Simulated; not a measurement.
# Irreducible k-points of a Γ-centred 6×6×6 mesh for rocksalt LiF

## Problem

A plane-wave calculation on lithium fluoride in the rocksalt structure (Fm-3m, two atoms in the primitive cell) samples the Brillouin zone on a Γ-centred mesh. The Kohn–Sham equations need solving only at points that symmetry does not relate, and at a fixed mesh the cost of a ground-state run is close to proportional to their number. Knowing that number in advance gives an estimate of the run time and a check that the program has recognised the crystal's symmetry.

| quantity | symbol | value | unit | origin |
| --- | --- | --- | --- | --- |
| divisions along reciprocal vector 1 | $n_1$ | 6 | – | setting of the run |
| divisions along reciprocal vector 2 | $n_2$ | 6 | – | setting of the run |
| divisions along reciprocal vector 3 | $n_3$ | 6 | – | setting of the run |
| order of the point group | $∣P∣$ | 48 | – | from the space group |
| order of the group acting on k (point group with k → −k added) | $∣G∣$ | 48 | – | from the space group |
| mesh points with k ≡ −k | $F(I)$ | 8 | – | 2 for each even division and 1 for each odd one, multiplied |

(a) Show which k-points must have the same energies, and identify the group $G$ that relates them.

(b) Estimate the number of inequivalent points by a simple division. Is the estimate a bound?

(c) Find how many mesh points each kind of operation leaves in place, and from this the exact number.

(d) What share of the ideal saving, a factor $|G|$, does this mesh reach?

(e) The fluorine sublattice is shifted against the lithium sublattice in a general direction. How many points are now needed?

## Which points are equivalent

Let $\psi_{n\mathbf k}$ solve $H\psi_{n\mathbf k}=E_n(\mathbf k)\psi_{n\mathbf k}$, with $\psi_{n\mathbf k}(\mathbf r+\mathbf T)=e^{i\mathbf k\cdot\mathbf T}\psi_{n\mathbf k}(\mathbf r)$ for every lattice vector $\mathbf T$. With the origin on an atom, each point operation $R$ of LiF maps the crystal onto itself and commutes with $H$. The function $\phi(\mathbf r)=\psi_{n\mathbf k}(R^{-1}\mathbf r)$ therefore has the same energy, and

$$\phi(\mathbf r+\mathbf T)=e^{i\mathbf k\cdot R^{-1}\mathbf T}\phi(\mathbf r)=e^{i(R\mathbf k)\cdot\mathbf T}\phi(\mathbf r).$$

It is a Bloch state at $R\mathbf k$, so $E_n(R\mathbf k)=E_n(\mathbf k)$.

LiF is a non-magnetic closed-shell crystal. Without spin–orbit coupling $H$ is real, $\psi_{n\mathbf k}^*$ is a solution with wave vector $-\mathbf k$, and $E_n(-\mathbf k)=E_n(\mathbf k)$. The group $G$ is thus the point group with inversion added. The point group of LiF already contains inversion, so time reversal adds nothing and $|G|=|P|=48$.

Points that differ by a reciprocal-lattice vector are the same point; this is written $\equiv$ below.

## The rough division

The mesh has

$$N=n_1n_2n_3=6\times6\times6=216$$

points. If every point had $|G|$ distinct images, the number of inequivalent points would be

$$\frac{N}{|G|}=\frac{216}{48}=4.50.$$

No point can have more than $|G|$ images, so this is a lower bound. It is not a whole number, which already shows that some points have fewer.

## From fixed points to the number of orbits

An orbit is a set of mesh points related by $G$. Let $G_{\mathbf k}$ be the set of operations that leave $\mathbf k$ in place. If $S$ takes $\mathbf k$ to some image, the operations that do the same are exactly the products $SR$ with $R$ in $G_{\mathbf k}$. Every image is thus reached by $|G_{\mathbf k}|$ operations, and the orbit has $|G|/|G_{\mathbf k}|$ members.

Now count the pairs $(R,\mathbf k)$ with $R\mathbf k\equiv\mathbf k$ in two ways:

$$\sum_R F(R)=\sum_{\mathbf k}|G_{\mathbf k}|.$$

On the right, each orbit contributes $|G_{\mathbf k}|\times|G|/|G_{\mathbf k}|=|G|$. Hence Burnside's lemma:

$$N_{irr}=\frac{1}{|G|}\sum_R F(R).$$

## Fixed points on the mesh

The reciprocal vectors of the face-centred lattice are $\mathbf b_1=\frac{2\pi}{a}(-1,1,1)$, $\mathbf b_2=\frac{2\pi}{a}(1,-1,1)$ and $\mathbf b_3=\frac{2\pi}{a}(1,1,-1)$. A mesh point is $\mathbf k=(m_1\mathbf b_1+m_2\mathbf b_2+m_3\mathbf b_3)/6$, with integers $m_i$ that count modulo 6. Adding components shows that $m_1$, $m_2$ and $m_3$ are proportional to $k_y+k_z$, $k_x+k_z$ and $k_x+k_y$, with one common factor. The action of each operation on the $m_i$ follows directly, and $R\mathbf k\equiv\mathbf k$ becomes a set of congruences modulo 6:

- **Mirror** $k_x\to-k_x$: $m_1\equiv m_2+m_3$. Two integers are free, so $F=36$. The diagonal mirror $k_x\leftrightarrow k_y$ requires $m_1\equiv m_2$, again with $F=36$.
- **Twofold rotation** about $z$: $2m_3\equiv0$ and $m_1\equiv m_2-m_3$, so $F=2\times6=12$. About $[110]$: $2m_1\equiv2m_2\equiv m_3$, so again $F=12$.
- **Inversion**: $2m_i\equiv0$ for each $i$, so $F=2\times2\times2=8$.
- **Fourfold rotation** about $z$: $m_1\equiv m_2$ and $m_3\equiv0$, so $F=6$.
- **Threefold rotation** about $[111]$: $m_1\equiv m_2\equiv m_3$, so $F=6$.
- **Fourfold rotoinversion**: $m_1\equiv-m_2$, $m_3\equiv2m_2$ and $4m_2\equiv0$, so $F=2$ (Γ and one X point).
- **Threefold rotoinversion**: $m_1\equiv m_2\equiv m_3$ and $2m_1\equiv0$, so $F=2$ (Γ and one L point).

Operations that differ only by a rotation of their axis or plane within $G$ have equal $F$, because that rotation carries the fixed points of one onto those of the other.

operations of G on this mesh, gathered by kind and by the number of mesh points that each leaves in place (from the rotation matrices in the basis of the cell: F counts the solutions of (Rᵀ − 1)k = integer vector on the mesh):

| kind of operation | number of operations | fixed points F of each | product |
| --- | --- | --- | --- |
| identity | 1 | 216 | 216 |
| mirror | 9 | 36 | 324 |
| twofold rotation | 9 | 12 | 108 |
| inversion | 1 | 8 | 8 |
| fourfold rotation | 6 | 6 | 36 |
| threefold rotation | 8 | 6 | 48 |
| fourfold rotoinversion | 6 | 2 | 12 |
| threefold rotoinversion | 8 | 2 | 16 |

Adding the last column gives $\sum_R F(R)=768$, and

$$N_{irr}=\frac{768}{48}=16.$$

## The saving reached

The saving against the full mesh, and its share of the ideal, are

$$\frac{N}{N_{irr}}=\frac{216}{16}=13.5,\qquad \eta=\frac{13.5}{48}=0.28.$$

The mirrors are the main reason for the low share. For $n$ divisions along each vector, a mirror condition leaves two integers free and fixes $n^2$ points, while the identity fixes $n^3$. The nine mirrors together therefore add $9/n$ of the identity's term. At $n=6$ they outweigh it; to bring their part below a tenth would take more than 90 divisions.

## With the sublattices shifted

A general shift removes every point operation except the identity. Time reversal remains, so $G$ has two members, and the lemma gives

$$N_{TR}=\frac{N+F(I)}{2}=\frac{216+8}{2}=112.$$

This is seven times the number for the undistorted crystal, and the run costs about seven times as much. All 216 points are needed only if the equality of $\mathbf k$ and $-\mathbf k$ is lost as well, as can happen in a magnetic crystal without inversion when spin–orbit coupling is included.

| step | symbol | value | unit |
| --- | --- | --- | --- |
| points in the mesh | $N$ | 216 | – |
| rough estimate | $N/∣G∣$ | 4.50 | – |
| sum of the products | $\sum_R F(R)$ | 768 | – |
| irreducible k-points | $N_{irr}$ | 16 | – |
| saving against the full mesh | $N/N_{irr}$ | 13.5 | – |
| share of the ideal saving that is reached | $\eta$ | 0.28 | – |
| count with time reversal alone | $N_{TR}$ | 112 | – |

## What the agreement says about LiF

The reference is the number of points to which the unnamed program reduced the same mesh in a PBE0 calculation. The starting structure came from the Crystallography Open Database.

| quantity | by hand | reference | unit | hand value less reference |
| --- | --- | --- | --- | --- |
| irreducible k-points, against the number that the program reduced the mesh to | 16 | 16 (a) | – | 0 |
| rough estimate, against the same number | 4.50 | 16 (a) | – | −11.5 (−72 %) |

(a) Full calculation: unnamed code, DFT, PBE0, plane waves, PAW; PAW set soft_1.

The exact count agrees, as it must if the program used the full group. The rough division is 11.5 too low, and the table of fixed points accounts for all of it: the mirrors supply $324/48$, the twofold rotations $108/48$, and the remaining operations $(8+36+48+12+16)/48$. The mirrors alone make up more than half of the difference.

The agreement confirms that the program reduced the mesh with all 48 operations that act on k. The count alone can't tell whether inversion came from the crystal or from time reversal. It also says nothing about bonding, the band gap or the quality of the functional, since neither the lattice constant nor the chemical elements enter the count. Even a zinc-blende crystal, which has no inversion centre, would give 16 on this mesh, because time reversal would supply the missing operation.

Cost of the run (SCF and bands, PBE0, LiF, 2 atoms, k-mesh 6×6×6, cutoff 420 eV): 9 s of wall time on 1 × NVIDIA H100 80GB HBM3 (shared by up to 6 runs) with 3 threads of AMD EPYC 7R13 (Zen 3), shared host.
